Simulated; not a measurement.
# ThAs (Fm-3m): phonon inputs changed, part 2 of 2

Wanted: the effect of changed and faulty phonon settings on ThAs (Fm-3m).

DFT PBEsol, scalar-relativistic, plane waves, PAW.

So far, highest frequency on the path or at a solved wavevector (cm⁻¹): step 3 (the dispersion) 193.

## (5) Test: spin polarisation on

The change under test: spin polarisation on. A non-magnetic cell should fall back to the same result. Against the base run the input also has no q mesh and Gaussian smearing of 0.05 eV.

File input.yaml:

```yaml
crystal:
  lattice:
    - [0.0, 2.986, 2.986]
    - [2.986, 0.0, 2.986]
    - [2.986, 2.986, 0.0]
  atoms:
    - { symbol: Th, position: [0.0, 0.0, 0.0], spin: 1.0 }
    - { symbol: As, position: [0.5, 0.5, 0.5] }
kpoints:
  mp_grid: { grid: [12, 12, 12] }
hamiltonian:
  xc: pbesol
scf:
  occupations: { method: gaussian, width: 0.05 }
output:
  eigenvalues: true
  populations: true
magnetization:
  spin_polarized: true
phonons:
  method: dfpt
```

Launch:

```bash
$ dft run input.yaml --threads 8 --pin off --max-ram 16384MiB --backend cpu --events-out ev --progress --plain --runs-dir out
```

Numbers of over 12 decimals in the logs are rounded to 6 here.

The program printed:

```text
Th: projections on atomic orbitals take those of the free atom [Xe 4f14 5d10] 5f0 6s2 6p6 6d2 7s2, of charge +0.00 (hamiltonian.pseudopotentials.projection_atoms); the dataset's partial waves leave at most 9.8e-5 of an orbital's norm unspanned inside its sphere
[...]
Crystal: 2 atoms, lattice volume = 53.248 Å³
Basis set: ecut = 420 eV, 1037 PW (Γ), exchange–correlation on 60×60×60 points (8 copies of the dense FFT grid, shifted against one another)
Bands: 18, of which v1, the nominal top of the filled ones, is band 14 counted from 1 (13 counted from 0)
Symmetry: 48 space group operations
[...]
k-points: 72 of 1728
[...]
Starting moments: Σ|m| = 1 μB on 1 of 2 sites
[...]
SCF 1 converged in 9 iterations: F = -17871.927179 eV  dr2 = 5.06e-10
[...]
k-points: 163 of 1728 (irreducible under 8 space group operations, time reversal used)
[...]
Stability of the state it starts from, as read at its close in the collinear treatment: not read negative (Ritz values of 1 − χ₀K, real part plus size of imaginary part, from 0.99 to 1.0, by its mixing steps under the symmetry group of the SCF that read it); its run was given moments
[...]
SCF iter   1: F=—  HF=-17871.927179 eV  |F-HF|=—  |Δ(HF+E_count)|=         —  Δρ=4.58e-7 (↑4.58e-7 ↓4.58e-7)  dr2=4.16e-10  dr2_m=0.00e0  M=0.000 μB ∫|m|=0.000 μB  β_m=0.30  ethr=3.67e-8  ⟨swp⟩=3.9  Hψ=22006  notcnv=0
eigensolver tolerance schedule: the retry pair's looser diagonalisation over-reported the residual by 23851.60 of it (diagonalisation noise at 0.39 of the residual, at the tolerance the schedule requests for it); recorded, not acted on — ethr = c·dr2/N_el stays at c = 1.0e-1
[...]
spin=Collinear: Kerker preconditioning applied to the charge; magnetization (m = ρ↑ − ρ↓) channel mixes plain (no charge-response kernel on spin).
SCF iter   2: F=—  HF=-17871.927179 eV  |F-HF|=—  |Δ(HF+E_count)|=   2.28e-7  Δρ=3.43e-7 (↑3.43e-7 ↓3.43e-7)  dr2=2.72e-10  dr2_m=0.00e0  M=0.000 μB ∫|m|=0.000 μB  β_m=0.48  ethr=1.54e-12  ⟨swp⟩=3.7  Hψ=7694  notcnv=0
[...]
SCF iter   4: F=-17871.927179 eV  HF=-17871.927179 eV  |F-HF|=3.64e-12  |Δ(HF+E_count)|=  1.46e-11  Δρ=4.43e-8 (↑4.43e-8 ↓4.43e-8)  dr2=4.78e-12  dr2_m=0.00e0  M=0.000 μB ∫|m|=0.000 μB  ethr=1.00e-12  ⟨swp⟩=4.2  Hψ=13492  notcnv=0
SCF 2 converged in 4 iterations: F = -17871.927179 eV  dr2 = 4.78e-12
[...]
SCF converged after 4 iterations
Magnetization: 0.0000 μB (13.5000 up, 13.5000 down)
Absolute magnetization: 0.0000 μB (∫|ρ↑−ρ↓|)
[...]
Per-site moments (μB) at R_I (Å): [(0.0, 1.231725), (0.0, 1.231725)]
Free energy (F): -17871.927179 eV
[...]
Internal energy: -17871.925420 eV  (E = F + TS)
E sigma→0 (E₀):  -17871.926300 eV
Entropy (-TS):   -0.001759 eV (-0.879 meV/atom)
Fermi energy:    13.782295 eV
[...]
--- Band table (eV; the first three rows and the last of 326) ---
  k-point 0 ↑: bands = [... 10 lower, 12.2128, 12.2128, 12.2128, 13.9008, 13.9008, 13.9008, 14.8432, 15.0761]
  k-point 1 ↑: bands = [... 10 lower, 11.8079, 12.0039, 12.0039, 13.8275, 13.9970, 13.9970, 15.0712, 15.2293]
  k-point 2 ↑: bands = [... 10 lower, 10.9673, 11.5549, 11.5549, 13.7605, 14.2448, 14.2448, 15.4641, 15.5026]
  k-point 162 ↓: bands = [... 10 lower, 10.2226, 11.4002, 11.4002, 14.3262, 14.3262, 15.6233, 15.6233, 15.7863]
[...]
ASR residual: 4.164e-5 → 0.000e0 eV/Å²; symmetrization residual: 1.131e-6 eV/Å²
  ASR residual per site (eV/Å²): 4.16e-5 1.76e-5
  Γ frequencies (cm⁻¹): 0.00 0.00 0.00 193.22 193.22 193.22
[...]
--- Löwdin populations: 2 sites ---
  site symbol       q [e]    m [muB]
     0     Th     11.7572     0.0000
     1     As     15.1959     0.0000
  spilling = 0.001737 (of n_electrons = 27.000000)
```

Run time: 5.8 s. Hardware: 8 threads of AMD EPYC 9R45, shared host; peak memory 1.4 GiB; 35 s of CPU time.

Numbers from this step:

- sum-rule residual before enforcement: 4.16e-5 eV/Å²
- highest optical mode at the zone centre (no LO-TO term): 193.2 cm⁻¹
- lowest optical zone-centre mode: 193.2 cm⁻¹

Patterns of degenerate modes are one choice out of their space. Modes at Γ, with each element's share of the kinetic energy:

```csv
mode,frequency (cm⁻¹),symmetry,Th %,As %
1,0.0,acoustic,76,24
2,0.0,acoustic,76,24
3,0.0,acoustic,76,24
4,193.2,T1u,24,76
5,193.2,T1u,24,76
6,193.2,T1u,24,76
```

With spin polarisation on the modes at Γ move by up to 0.2 cm⁻¹.

## (6) Test: a typed displacement of 0.01 Å

The change under test: a typed displacement of 0.01 Å. A short step drowns in force noise and a long one picks up anharmonic terms. Against the base run the input also has finite displacements, to which this key belongs, in place of linear response, in a 2×2×2 supercell.

File input.yaml:

```yaml
crystal:
  lattice:
    - [0.0, 2.986, 2.986]
    - [2.986, 0.0, 2.986]
    - [2.986, 2.986, 0.0]
  atoms:
    - { symbol: Th, position: [0.0, 0.0, 0.0] }
    - { symbol: As, position: [0.5, 0.5, 0.5] }
kpoints:
  mp_grid: { grid: [12, 12, 12] }
hamiltonian:
  xc: pbesol
scf:
  occupations: { method: methfessel_paxton, width: 0.2 }
output:
  eigenvalues: true
phonons:
  method: fd
  supercell: [2, 2, 2]
  temperatures: { t_max: 400, t_step: 50 }
  qpath:
    path:
      - [[0.0, 0.0, 0.0], [0.5, 0.0, 0.5], [0.625, 0.25, 0.625]]
      - [[0.375, 0.375, 0.75], [0.0, 0.0, 0.0], [0.5, 0.5, 0.5], [0.5, 0.25, 0.75], [0.5, 0.0, 0.5]]
    npoints: 10
  amplitude: 0.01
```

The program printed:

```text
[...]
Crystal: 16 atoms, lattice volume = 425.980 Å³
Basis set: ecut = 420 eV, 8363 PW (Γ), exchange–correlation on 120×120×120 points (8 copies of the dense FFT grid, shifted against one another)
Bands: 137, of which v1, the nominal top of the filled ones, is band 108 counted from 1 (107 counted from 0)
Symmetry: 384 space group operations
k-points: 16 of 216
[...]
SCF iter   1: F=—  HF=-142975.407929 eV  |F-HF|=—  |Δ(HF+E_count)|=         —  Δρ=1.99e-7  dr2=2.11e-10  ethr=4.63e-12  ⟨swp⟩=3.0  Hψ=5564  notcnv=0
[...]
SCF iter   2: F=-142975.407929 eV  HF=-142975.407929 eV  |F-HF|=0.00e0  |Δ(HF+E_count)|=  5.82e-11  S|Δr|=    0.00e0  Δρ=1.06e-7  dr2=4.88e-11  ethr=1.00e-12  ⟨swp⟩=3.7  Hψ=5665  notcnv=0
SCF 1 converged in 2 iterations: F = -142975.407929 eV  dr2 = 4.88e-11
[...]
Symmetry: 8 space group operations
k-points: 30 of 216 (time reversal used)
[...]
SCF iter   8: F=-142975.407515 eV  HF=-142975.407515 eV  |F-HF|=5.82e-11  |Δ(HF+E_count)|=  5.82e-11  S|Δr|=    0.00e0  Δρ=6.44e-8  dr2=2.36e-11  ethr=1.00e-12  ⟨swp⟩=5.5  Hψ=14842  notcnv=0
SCF 2 converged in 8 iterations: F = -142975.407515 eV  dr2 = 2.36e-11
[...]
SCF iter   8: F=-142975.407532 eV  HF=-142975.407532 eV  |F-HF|=2.91e-11  |Δ(HF+E_count)|=  8.73e-11  S|Δr|=    0.00e0  Δρ=4.27e-8  dr2=1.27e-11  ethr=1.00e-12  ⟨swp⟩=4.2  Hψ=12634  notcnv=0
SCF 3 converged in 8 iterations: F = -142975.407532 eV  dr2 = 1.27e-11
[...]
SCF converged after 2 iterations
[...]
Free energy (F): -142975.407929 eV
[...]
Internal energy: -142975.428988 eV  (E = F + TS)
E sigma→0 (E₀):  -142975.413193 eV
Entropy (-TS):   0.021059 eV (1.316 meV/atom)
Fermi energy:    13.761275 eV
[...]
--- Band table (eV; the first three rows and the last of 16) ---
  k-point 0: bands = [... 104 lower, 12.2208, 12.2208, 12.2208, 13.9006, 13.9006, 13.9006, 14.6655, 14.6655, ... 25 higher]
  k-point 1: bands = [... 104 lower, 12.3826, 12.3826, 12.3826, 13.8272, 13.9968, 13.9968, 14.4766, 14.5677, ... 25 higher]
  k-point 2: bands = [... 104 lower, 12.8042, 12.8042, 12.8042, 13.7602, 14.0836, 14.0836, 14.0836, 14.1183, ... 25 higher]
  k-point 15: bands = [... 104 lower, 13.0115, 13.0115, 13.8052, 13.8052, 14.3532, 14.3532, 14.3665, 14.3665, ... 25 higher]
[...]
ASR residual: 1.131e-4 → 0.000e0 eV/Å²; symmetrization residual: 8.188e-5 eV/Å²
  largest component of a force at the reference: 5.5e-29 eV/Å
  ASR residual per site (eV/Å²): 1.13e-4 5.30e-6
  Γ frequencies (cm⁻¹): 0.00 0.00 0.00 193.44 193.44 193.44
[...]
```

Elapsed: 14 s, on 8 threads; peak memory 3.4 GiB.

Numbers from this step:

```yaml
atoms_in_the_supercell: 16
sum_rule_residual_before_enforcement: 1.13e-4 eV/Å²
logarithmic_mean_frequency: 116.3 cm⁻¹
highest_optical_mode_at_the_zone_centre_no_lo_to_term: 193.4 cm⁻¹
lowest_optical_zone_centre_mode: 193.4 cm⁻¹
zero_point_energy_per_atom: 23.89 meV
vibrational_entropy_at_300_k: 39.96 J/(mol atoms K)
```

Patterns of degenerate modes are one choice out of their space. Modes at Γ, with each element's share of the kinetic energy:

```csv
mode,frequency (cm⁻¹),symmetry,Th %,As %
1,0.0,acoustic,76,24
2,0.0,acoustic,76,24
3,0.0,acoustic,76,24
4,193.4,T1u,24,76
5,193.4,T1u,24,76
6,193.4,T1u,24,76
```

With finite displacements and a typed displacement of 0.01 Å in place of linear response, the modes at Γ move by less than 0.1 cm⁻¹.

## (7) Outcome

* highest optical mode at the zone centre (no LO-TO term), base: 193 cm⁻¹
* lowest optical zone-centre mode, base: 193 cm⁻¹
* highest optical mode at the zone centre (no LO-TO term), looser force threshold: 193 cm⁻¹
* lowest optical zone-centre mode, looser force threshold: 193 cm⁻¹
* highest optical mode at the zone centre (no LO-TO term), spin polarisation on: 193 cm⁻¹
* lowest optical zone-centre mode, spin polarisation on: 193 cm⁻¹
* highest optical mode at the zone centre (no LO-TO term), a typed displacement of 0.01 Å: 193 cm⁻¹
* lowest optical zone-centre mode, a typed displacement of 0.01 Å: 193 cm⁻¹

**Reading.** With finite displacements and looser force threshold in place of linear response, the modes at Γ move by up to 0.3 cm⁻¹. With spin polarisation on the modes at Γ move by up to 0.2 cm⁻¹. With finite displacements and a typed displacement of 0.01 Å in place of linear response, the modes at Γ move by less than 0.1 cm⁻¹. The volume was held at that of the database entry and not relaxed, so the modes belong to a cell under -1.49 GPa at this level. With no gap, or one that is small against the smearing, the frequencies hang on the k mesh and the smearing, most of all near Kohn anomalies. The base run is without spin polarisation, although the cell has an odd electron count. Spin-orbit coupling is left out, which can matter for the heavy elements here. A phonon run warned that its eigensolver left some bands unconverged in a pass. These are harmonic frequencies at zero temperature: anharmonic shifts, linewidths and thermal expansion are left out.

[Logs are printed without paths, hosts, clocks, repeated set-up lines and the standing remarks that a program may print on its own settings, such as how far it seeks lower states.]

[Hosts, paths, dates, database ids (printed as entryN), source tags and the programs' standing remarks are cut or masked in the printed files.]
